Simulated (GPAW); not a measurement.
Computed results, one entry a study.

```
A GW chain in GPAW: WO3 (P4/nmm)
1.0
     5.30310    0.00000    0.00000
     0.00000    5.30310    0.00000
     0.00000    0.00000    3.93480
W O
2 6
Direct
  0.50000 0.00000 0.93360
  0.00000 0.50000 0.06640
  0.25000 0.75000 0.00000
  0.75000 0.75000 0.00000
  0.75000 0.25000 0.00000
  0.25000 0.25000 0.00000
  0.50000 0.00000 0.49400
  0.00000 0.50000 0.50600
# method: DFT, LDA, plane waves, PAW (and 1 further level or step)
# program: GPAW 26.7.0
# settings of one run: cutoff 600 eV, GPAW PAW setups 1.2.1 data release, 2×2×4 k-mesh, nbands 382
# cost: 3 runs, 3.5 min in all on 4 MPI ranks of Arm Neoverse V2, shared host (the runs of this entry)
# notes: The database entry behind the starting cell lists a temperature of 1200 K. The cell and positions come from the Crystallography Open Database and are kept as given unless a step says otherwise. Limits: no spin-orbit coupling. Bands and cutoff are finite, so the gap is not at the basis limit. The miss can reach some tenths of an eV and take either sign; the mesh is an error of its own. The 2×2×4 mesh is coarse for this cell, which bears on the long-range parts of exchange and screening.
# LDA gap: 0.48 eV, indirect (only 12 meV under the direct gap)
# G0W0 gap on the mesh: 1.82 eV
# GW settings: 2×2×4 mesh, 173 bands, screening to 78 eV, Godby-Needs plasmon pole
# known limits: not at the basis limit; no spin-orbit coupling; coarse k mesh
```

[Paths, hosts, dates, memory and timing lines, banners, echoed tables and standing remarks are left out of the program output.]

[Logs are printed without paths, hosts, clocks, repeated set-up lines and the standing remarks that a program may print on its own settings, such as how far it seeks lower states.]

[Runs of the session that timed out or met a known fault of the program may be left out.]

[Hosts, paths, dates, database ids (printed as entryN), source tags and the programs' standing remarks are cut or masked in the printed files.]
